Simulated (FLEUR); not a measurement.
# How the smearing moves the magnetism of FeSb

Wanted: the cheapest choice of the smearing that holds the magnetic results of FeSb.

Program: FLEUR MaX-R8.1. Level of theory: PBE; all-electron FLAPW, Dirac cores, scalar-relativistic bands. Results are calculated unless marked as measured.

The database entry behind the starting cell differs from later determinations by our own check (0.1 to 0.3 % short, probably kX units), so it need not match the best structure at ambient conditions.

### Step 1. The structure

The structure is hexagonal, space group P6_3/mmc (No. 194). The conventional cell has a = 4.060 Å, b = 4.060 Å, c = 5.130 Å, α = 90.00°, β = 90.00°, γ = 120.00°. Nearest to Fe lie 2 Fe at 2.56 Å and 6 Sb at 2.67 Å. Nearest to Sb lie 6 Fe at 2.67 Å. Farther neighbours are not listed.

Coordinates:

```xyz
4
Lattice="4.0600 0.0000 0.0000 -2.0300 3.5161 0.0000 0.0000 0.0000 5.1300" Properties=species:S:1:pos:R:3 pbc="T T T"
Fe    0.0000    0.0000    0.0000
Fe    0.0000    0.0000    2.5650
Sb    0.0000    2.3440    1.2825
Sb    2.0300    1.1720    3.8475
```

### Step 2. Rung 1 (width 0.5 eV), start ferro ++

A wide smearing converges easily but acts like a high temperature on the moments; each rung narrows it.

inpgen writes inp.xml from crystal.txt; cutoffs, mixing, functional, smearing and local orbitals are then set in the file. The k list default-1 (kpts.xml, not shown) is a Γ-centred 8×8×8 mesh; where the ranks do not divide the number of points, some are split in two of half the weight.

Contents of inp.xml:

```
<?xml version="1.0" encoding="UTF-8" standalone="no"?>
<fleurInput fleurInputVersion="0.39">
   <comment>
      FeSb
   </comment>
   <calculationSetup>
      <cutoffs Kmax="3.6" Gmax="10.8" GmaxXC="10.8" numbands="0"/>
      <scfLoop itmax="90" minDistance="0.00002" maxIterBroyd="15" imix="Anderson" alpha="0.05" precondParam="0.0" spinf="2.0" sdNocoIR="T"/>
      <coreElectrons ctail="T" frcor="F" kcrel="0" coretail_lmax="0"/>
      <xcFunctional name="pbe" relativisticCorrections="F"/>
      <magnetism jspins="2"/>
      <soc l_soc="F" theta="0.0" phi="0.0" spav="F"/>
      <expertModes spex="0" secvar="F"/>
      <geometryOptimization l_f="F" forcealpha="1.0" forcemix="BFGS" epsdisp="0.00001" epsforce="0.00001"/>
      <ldaU l_linMix="F" mixParam="0.05" spinf="1.0"/>
   </calculationSetup>
   <cell>
      <bzIntegration valenceElectrons="62.0" mode="hist" fermiSmearingEnergy="0.01837466">
         <kPointListSelection listName="default-1"/>
         <xi:include xmlns:xi="http://www.w3.org/2001/XInclude" href="kpts.xml"> </xi:include>
      </bzIntegration>
      <xi:include xmlns:xi="http://www.w3.org/2001/XInclude" href="sym.xml"> </xi:include>
      <bulkLattice scale="1.0">
         <bravaisMatrix>
            <row-1>    7.6722880659137935     0.0000000000000000     0.0000000000000000</row-1>
            <row-2>   -3.8361440329568968     6.6443963702294768     0.0000000000000000</row-2>
            <row-3>    0.0000000000000000     0.0000000000000000     9.6942950191980000</row-3>
         </bravaisMatrix>
      </bulkLattice>
   </cell>
   <atomSpecies>
      <species name="Iron (Fe) 2.800" element="Fe" atomicNumber="26">
         <mtSphere radius="2.36" gridPoints="781" logIncrement="0.016"/>
         <atomicCutoffs lmax="8" lnonsphr="6"/>
         <electronConfig flipSpins="F">
            <coreConfig>(1s1/2) (2s1/2) (2p1/2) (2p3/2)</coreConfig>
            <valenceConfig>(3s1/2) (3p1/2) (3p3/2) (4s1/2) (3d3/2) (3d5/2)</valenceConfig>
            <stateOccupation state="(3d3/2)" spinUp="1.4" spinDown="1.0"/>
            <stateOccupation state="(3d5/2)" spinUp="3.0" spinDown="0.6"/>
         </electronConfig>
         <energyParameters s="4" p="4" d="3" f="4"/>
         <lo type="SCLO" l="0" n="3" eDeriv="0"/>
         <lo type="SCLO" l="1" n="3" eDeriv="0"/>
      </species>
      <species name="Antimony (Sb)" element="Sb" atomicNumber="51">
         <mtSphere radius="2.56" gridPoints="847" logIncrement="0.015"/>
         <atomicCutoffs lmax="10" lnonsphr="8"/>
         <electronConfig flipSpins="F">
            <coreConfig>(1s1/2) (2s1/2) (2p1/2) (2p3/2) (3s1/2) (3p1/2) (3p3/2) (4s1/2) (3d3/2) (3d5/2) (4p1/2) (4p3/2)</coreConfig>
            <valenceConfig>(5s1/2) (4d3/2) (4d5/2) (5p1/2) (5p3/2)</valenceConfig>
            <stateOccupation state="(5p1/2)" spinUp="0.500000" spinDown="0.500000"/>
            <stateOccupation state="(5p3/2)" spinUp="1.000000" spinDown="1.000000"/>
         </electronConfig>
         <energyParameters s="5" p="5" d="5" f="4"/>
         <lo type="SCLO" l="2" n="4" eDeriv="0"/>
      </species>
   </atomSpecies>
   <atomGroups>
      <atomGroup species="Iron (Fe) 2.800">
         <relPos label="                   1">.0000000000 .0000000000 .0000000000</relPos>
         <relPos label="                   2">.0000000000 .0000000000 1.000/2.000</relPos>
         <force calculate="T" relaxXYZ="TTT"/>
      </atomGroup>
      <atomGroup species="Antimony (Sb)">
         <relPos label="                   3">1.000/3.000 -1.000/3.000 1.000/4.000</relPos>
         <relPos label="                   4">-1.000/3.000 1.000/3.000 -1.000/4.000</relPos>
         <force calculate="T" relaxXYZ="TTT"/>
      </atomGroup>
   </atomGroups>
   <output dos="F" band="F" slice="F">
      <bandDOS minEnergy="-.5*Htr" maxEnergy="0.5*Htr" sigma="0.015" storeEVData="T"/>
      <plotting iplot="0" polar="F">
         <plot TwoD="T" vec1="  1.0  0.0  0.0" vec2="  0.0  1.0  0.0" vec3="  0.0  0.0  1.0" zero="  0.0  0.0  0.0" file="plot"/>
      </plotting>
      <moessbauerParams electricFieldGradient="F" isomerShift="F" coreHyperfine="F" valenceHyperfine="F"/>
   </output>
</fleurInput>
```

Contents of crystal.txt:

```
FeSb
&input film=F cartesian=F /
4.06000000002  0.00000000000  0.00000000000
-2.03000000001  3.51606313938  0.00000000000
0.00000000000  0.00000000000  5.13000000000
1.8897261246
1.0 1.0 1.0

4
26 0.00000000000  0.00000000000  0.00000000000 : 2.800
26 0.00000000000  0.00000000000  0.50000000000 : 2.800
51 0.33333333333  0.66666666667  0.25000000000
51 0.66666666667  0.33333333333  0.75000000000

&kpt div1=8 div2=8 div3=8 gamma=T /
```

On the command line:

```sh
$ OMP_NUM_THREADS=1 inpgen -f crystal.txt > inpgen.log  # inp.xml is then edited as shown
$ OMP_NUM_THREADS=1 mpirun -n 4 fleur_MPI > fleur.log
```

The program printed:

```text
Welcome to FLEUR        (www.flapw.de)
      MaX-Release 8.1          (www.max-centre.eu)

 ========== k-point set info ==========
 Selected k-point list: default-1
 k-point list type: mesh
 0 x 0 x 0
 Number of k points: 52

 ------------Calculation Setup---------------------------
 Number of MPI-tasks      :            4
 Number of PE/node        :            4
 Number of OMP-threads    :            1
 k-points in parallel     :            4
 pe's per k-point         :            1
 No of k-point loops      :           13
 Eigenvalue solver        :       lapack
 Number of basis functions:          447
 Approximate size of matrices (H+S) per k-point:         0.003 GB
 --------------------------------------------------------
 Iteration:     1   Distance:      17.72645476 me/bohr^3
 Iteration:     2   Distance:      14.70958893 me/bohr^3
 Iteration:     3   Distance:      11.34737716 me/bohr^3
 Iteration:     4   Distance:      11.22421431 me/bohr^3
 Iteration:     5   Distance:       5.97768422 me/bohr^3
 Iteration:     6   Distance:       4.20631316 me/bohr^3
 Iteration:     7   Distance:       4.02373223 me/bohr^3
 Iteration:     8   Distance:       3.04321161 me/bohr^3
 Iteration:     9   Distance:       3.01547604 me/bohr^3
 Iteration:    10   Distance:       1.90996731 me/bohr^3
[... 20 iterations left out ...]
 Iteration:    31   Distance:       0.00237026 me/bohr^3
 Iteration:    32   Distance:       0.00221609 me/bohr^3
 Iteration:    33   Distance:       0.00207474 me/bohr^3
 Iteration:    34   Distance:       0.00157938 me/bohr^3
 Iteration:    35   Distance:       0.00084583 me/bohr^3
 Iteration:    36   Distance:       0.00076398 me/bohr^3
 Iteration:    37   Distance:       0.00017903 me/bohr^3
 Iteration:    38   Distance:       0.00031230 me/bohr^3
 Iteration:    39   Distance:       0.00005094 me/bohr^3
 Iteration:    40   Distance:       0.00001093 me/bohr^3

 ********************************************************************
 Run finished successfully
 Stop message:
   all done
 ********************************************************************

--- out.xml (last complete iteration) ---
<iteration numberForCurrentRun="   40" overallNumber="   40">
         [... left out ...]
         <bandgap value="0.0008586248" units="eV"/>
         <sumValenceSingleParticleEnergies value="-39.4183898880" units="Htr"/>
         <FermiEnergy value="0.3395445590" units="Htr"/>
         <valenceDensity>
            <mtCharges spin="1">
               <mtCharge atomType="1" total="7.9123732" s="1.1851154" p="3.1842148" d="3.5317967" f="0.0091543"/>
               <mtCharge atomType="2" total="6.4787734" s="0.6492595" p="0.7739207" d="5.0321715" f="0.0185327"/>
            </mtCharges>
            <mtCharges spin="2">
               <mtCharge atomType="1" total="7.1545192" s="1.1792965" p="3.1807879" d="2.7833562" f="0.0090686"/>
               <mtCharge atomType="2" total="6.5116806" s="0.6482198" p="0.8101749" d="5.0319081" f="0.0171206"/>
            </mtCharges>
            <spinDependentCharge spin="1" total="31.7151540" interstitial="2.9328609" mtSpheres="28.7822931"/>
            <spinDependentCharge spin="2" total="30.2848460" interstitial="2.9524464" mtSpheres="27.3323996"/>
            <totalCharge value="61.9999999999"/>
         </valenceDensity>
         [... left out ...]
         <magneticMomentsInMTSpheres units="muBohr">
            <globalMagMoment atomType="1" vec="0.00000   0.00000   0.75785"/>
            <localMagMoment atomType="1" vec="0.00000   0.00000   0.75785"/>
            <globalMagMoment atomType="2" vec="0.00000   0.00000  -0.03291"/>
            <localMagMoment atomType="2" vec="0.00000   0.00000  -0.03291"/>
         </magneticMomentsInMTSpheres>
         [... left out ...]
         <totalEnergy value="   -15512.8145813073" units="Htr">
            <sumOfEigenvalues value="    -9312.7225329114">
               <coreElectrons value="-9273.3041430234"/>
               <valenceElectrons value="-39.4183898880"/>
            </sumOfEigenvalues>
            <densityCoulombPotentialIntegral value="-24985.5306028768"/>
            <densityEffectivePotentialIntegral value="-25576.5396369126"/>
            <chargeDenXCDenIntegral value="-453.4294093949"/>
            <FockExchangeEnergyValence value="0.0000000000"/>
            <FockExchangeEnergyCore value="0.0000000000"/>
         [... left out ...]
            <tkbTimesEntropy value="0.1364572541"/>
            <freeEnergy value="-15512.9510385614"/>
            <extrapolationTo0K value="-15512.8828099343"/>
         </totalEnergy>
         <densityConvergence units="me/bohr^3">
            <chargeDensity spin="1" distance="0.0000070282"/>
            <chargeDensity spin="2" distance="0.0000058886"/>
            <overallChargeDensity distance="0.0000069694"/>
            <spinDensity distance="0.0000109349"/>
         </densityConvergence>
      </iteration>
```

Wall time 80 s (4 MPI ranks of Intel Xeon Platinum 8488C (Sapphire Rapids), shared host); peak memory 0.31 GiB.

Spin moment in the muffin-tin sphere by atom:

```csv
atom,spin moment in the muffin-tin sphere (μB)
Fe1,0.758
Fe2,0.758
Sb3,-0.033
Sb4,-0.033
```

This step gave:

```
free energy                                                       : -422128.9025 eV
program's band gap on this mesh (in a metal only a level spacing) : 8.59e-4 eV
magnetization                                                     : 1.430 μB
final state                                                       : ferromagnetic
```

After 40 cycles the largest moment stands at 0.758 μB.

### Step 3. Rung 1 (width 0.5 eV), start antiferro +-

The second start gives the energy difference between the two end states, the quantity that is followed up the ladder.

Changes to inp.xml since step 2:

```diff
@@ -44,2 +44,15 @@
       </species>
+      <species name="Iron (Fe) -2.800" element="Fe" atomicNumber="26">
+         <mtSphere radius="2.36" gridPoints="781" logIncrement="0.016"/>
+         <atomicCutoffs lmax="8" lnonsphr="6"/>
+         <electronConfig flipSpins="F">
+            <coreConfig>(1s1/2) (2s1/2) (2p1/2) (2p3/2)</coreConfig>
+            <valenceConfig>(3s1/2) (3p1/2) (3p3/2) (4s1/2) (3d3/2) (3d5/2)</valenceConfig>
+            <stateOccupation state="(3d3/2)" spinUp="1.0" spinDown="1.4"/>
+            <stateOccupation state="(3d5/2)" spinUp="0.6" spinDown="3.0"/>
+         </electronConfig>
+         <energyParameters s="4" p="4" d="3" f="4"/>
+         <lo type="SCLO" l="0" n="3" eDeriv="0"/>
+         <lo type="SCLO" l="1" n="3" eDeriv="0"/>
+      </species>
       <species name="Antimony (Sb)" element="Sb" atomicNumber="51">
@@ -60,2 +73,5 @@
          <relPos label="                   1">.0000000000 .0000000000 .0000000000</relPos>
+         <force calculate="T" relaxXYZ="TTT"/>
+      </atomGroup>
+      <atomGroup species="Iron (Fe) -2.800">
          <relPos label="                   2">.0000000000 .0000000000 1.000/2.000</relPos>
```

Changes to crystal.txt since step 2:

```diff
@@ -10,3 +10,3 @@
 26 0.00000000000  0.00000000000  0.00000000000 : 2.800
-26 0.00000000000  0.00000000000  0.50000000000 : 2.800
+26 0.00000000000  0.00000000000  0.50000000000 : -2.800
 51 0.33333333333  0.66666666667  0.25000000000
```

The program printed:

```text
[banner, memory and clock lines left out]
Welcome to FLEUR        (www.flapw.de)
      MaX-Release 8.1          (www.max-centre.eu)

 ========== k-point set info ==========
 Selected k-point list: default-1
 k-point list type: mesh
 0 x 0 x 0
 Number of k points: 68

 [... set-up left out ...]
 Iteration:     1   Distance:      19.12160205 me/bohr^3
 Iteration:     2   Distance:      16.16513231 me/bohr^3
 Iteration:     3   Distance:      12.72120667 me/bohr^3
 Iteration:     4   Distance:      11.73854579 me/bohr^3
 Iteration:     5   Distance:       7.17957745 me/bohr^3
 Iteration:     6   Distance:       5.18748821 me/bohr^3
 Iteration:     7   Distance:       5.05242297 me/bohr^3
 Iteration:     8   Distance:       3.75095376 me/bohr^3
[... lines left out ...]
[... 46 iterations left out ...]
[... lines left out ...]
 Iteration:    61   Distance:       0.00003761 me/bohr^3
 Iteration:    62   Distance:       0.00003459 me/bohr^3
 Iteration:    63   Distance:       0.00003272 me/bohr^3
 Iteration:    64   Distance:       0.00002973 me/bohr^3
 Iteration:    65   Distance:       0.00002299 me/bohr^3
 Iteration:    66   Distance:       0.00001358 me/bohr^3

 ********************************************************************
 Run finished successfully
 Stop message:
   all done
 ********************************************************************

--- out.xml (last complete iteration) ---
<iteration numberForCurrentRun="   66" overallNumber="   66">
         [... left out ...]
         <bandgap value="0.0000008824" units="eV"/>
         <sumValenceSingleParticleEnergies value="-39.4125704036" units="Htr"/>
         <FermiEnergy value="0.3386551189" units="Htr"/>
         [... left out ...]
         <magneticMomentsInMTSpheres units="muBohr">
            <globalMagMoment atomType="1" vec="0.00000   0.00000   0.00001"/>
            <globalMagMoment atomType="2" vec="0.00000   0.00000   0.00003"/>
            <globalMagMoment atomType="3" vec="0.00000   0.00000   0.00000"/>
         </magneticMomentsInMTSpheres>
         [... left out ...]
         <totalEnergy value="   -15512.8098008821" units="Htr">
            <sumOfEigenvalues value="    -9312.7684160179">
               <coreElectrons value="-9273.3558456143"/>
               <valenceElectrons value="-39.4125704036"/>
            </sumOfEigenvalues>
         [... left out ...]
            <freeEnergy value="-15512.9508643972"/>
            <extrapolationTo0K value="-15512.8803326396"/>
         </totalEnergy>
         <densityConvergence units="me/bohr^3">
            <chargeDensity spin="1" distance="0.0000071041"/>
            <chargeDensity spin="2" distance="0.0000078721"/>
            <overallChargeDensity distance="0.0000063705"/>
            <spinDensity distance="0.0000135755"/>
         </densityConvergence>
      </iteration>
```

Run time: 2.9 min. Hardware: 4 MPI ranks; peak memory 0.39 GiB.

The spin moment in the muffin-tin sphere vanishes on all atoms.

Read from the output:

* free energy: -422128.8978 eV
* program's band gap on this mesh (in a metal only a level spacing): 8.82e-7 eV
* final state: non-magnetic

This start lies +2.4 meV a seeded atom from the first; its moments have collapsed.

### Step 4. Rung 2 (width 0.25 eV), start ferro ++

Changes to inp.xml since step 3:

```diff
@@ -17,3 +17,3 @@
    <cell>
-      <bzIntegration valenceElectrons="62.0" mode="hist" fermiSmearingEnergy="0.01837466">
+      <bzIntegration valenceElectrons="62.0" mode="hist" fermiSmearingEnergy="0.00918733">
          <kPointListSelection listName="default-1"/>
@@ -44,15 +44,2 @@
       </species>
-      <species name="Iron (Fe) -2.800" element="Fe" atomicNumber="26">
-         <mtSphere radius="2.36" gridPoints="781" logIncrement="0.016"/>
-         <atomicCutoffs lmax="8" lnonsphr="6"/>
-         <electronConfig flipSpins="F">
-            <coreConfig>(1s1/2) (2s1/2) (2p1/2) (2p3/2)</coreConfig>
-            <valenceConfig>(3s1/2) (3p1/2) (3p3/2) (4s1/2) (3d3/2) (3d5/2)</valenceConfig>
-            <stateOccupation state="(3d3/2)" spinUp="1.0" spinDown="1.4"/>
-            <stateOccupation state="(3d5/2)" spinUp="0.6" spinDown="3.0"/>
-         </electronConfig>
-         <energyParameters s="4" p="4" d="3" f="4"/>
-         <lo type="SCLO" l="0" n="3" eDeriv="0"/>
-         <lo type="SCLO" l="1" n="3" eDeriv="0"/>
-      </species>
       <species name="Antimony (Sb)" element="Sb" atomicNumber="51">
@@ -73,5 +60,2 @@
          <relPos label="                   1">.0000000000 .0000000000 .0000000000</relPos>
-         <force calculate="T" relaxXYZ="TTT"/>
-      </atomGroup>
-      <atomGroup species="Iron (Fe) -2.800">
          <relPos label="                   2">.0000000000 .0000000000 1.000/2.000</relPos>
```

Changes to crystal.txt since step 3:

```diff
@@ -10,3 +10,3 @@
 26 0.00000000000  0.00000000000  0.00000000000 : 2.800
-26 0.00000000000  0.00000000000  0.50000000000 : -2.800
+26 0.00000000000  0.00000000000  0.50000000000 : 2.800
 51 0.33333333333  0.66666666667  0.25000000000
```

The program printed:

```text
[banner, memory and clock lines left out]
Welcome to FLEUR        (www.flapw.de)
      MaX-Release 8.1          (www.max-centre.eu)

 ========== k-point set info ==========
 Selected k-point list: default-1
 k-point list type: mesh
 0 x 0 x 0
 Number of k points: 52

 [... set-up left out ...]
 Iteration:     1   Distance:      17.44831155 me/bohr^3
 Iteration:     2   Distance:      13.39307230 me/bohr^3
 Iteration:     3   Distance:       9.59755667 me/bohr^3
 Iteration:     4   Distance:       7.77381330 me/bohr^3
 Iteration:     5   Distance:       4.09003482 me/bohr^3
[...]
<sumOfEigenvalues value="    -9312.8390485618">
               <coreElectrons value="-9273.3106173621"/>
               <valenceElectrons value="-39.5284311997"/>
            </sumOfEigenvalues>
         [... left out ...]
            <freeEnergy value="-15512.9018882827"/>
            <extrapolationTo0K value="-15512.8857539108"/>
         </totalEnergy>
         <densityConvergence units="me/bohr^3">
            <chargeDensity spin="1" distance="0.0000051148"/>
            <chargeDensity spin="2" distance="0.0000101343"/>
            <overallChargeDensity distance="0.0000124976"/>
            <spinDensity distance="0.0000100767"/>
         </densityConvergence>
      </iteration>
```

Run time: 59 s. Hardware: 4 MPI ranks; peak memory 0.3 GiB; 3.9 min of CPU time.

Read from the output:

```
free energy                                                       : -422127.5651 eV
program's band gap on this mesh (in a metal only a level spacing) : 3.92e-4 eV
magnetization                                                     : 3.108 μB
final state                                                       : ferromagnetic, with opposed induced moments
largest moment                                                    : 1.672 μB
```

The largest moment moves by +0.91 μB from rung 1, at 0.73 times its CPU time.

[end of part 1 of 3]

[Logs and program files are shortened in this print: banners, set-up blocks, solver, clock and traceback lines can be left out without a mark of their own.]

[Logs are printed without paths, hosts, clocks, repeated set-up lines and the standing remarks that a program may print on its own settings, such as how far it seeks lower states.]

[Hosts, paths, dates, database ids (printed as entryN), source tags and the programs' standing remarks are cut or masked in the printed files.]

[Where a cell is said to come from a database of computed structures, the database is the Materials Project.]
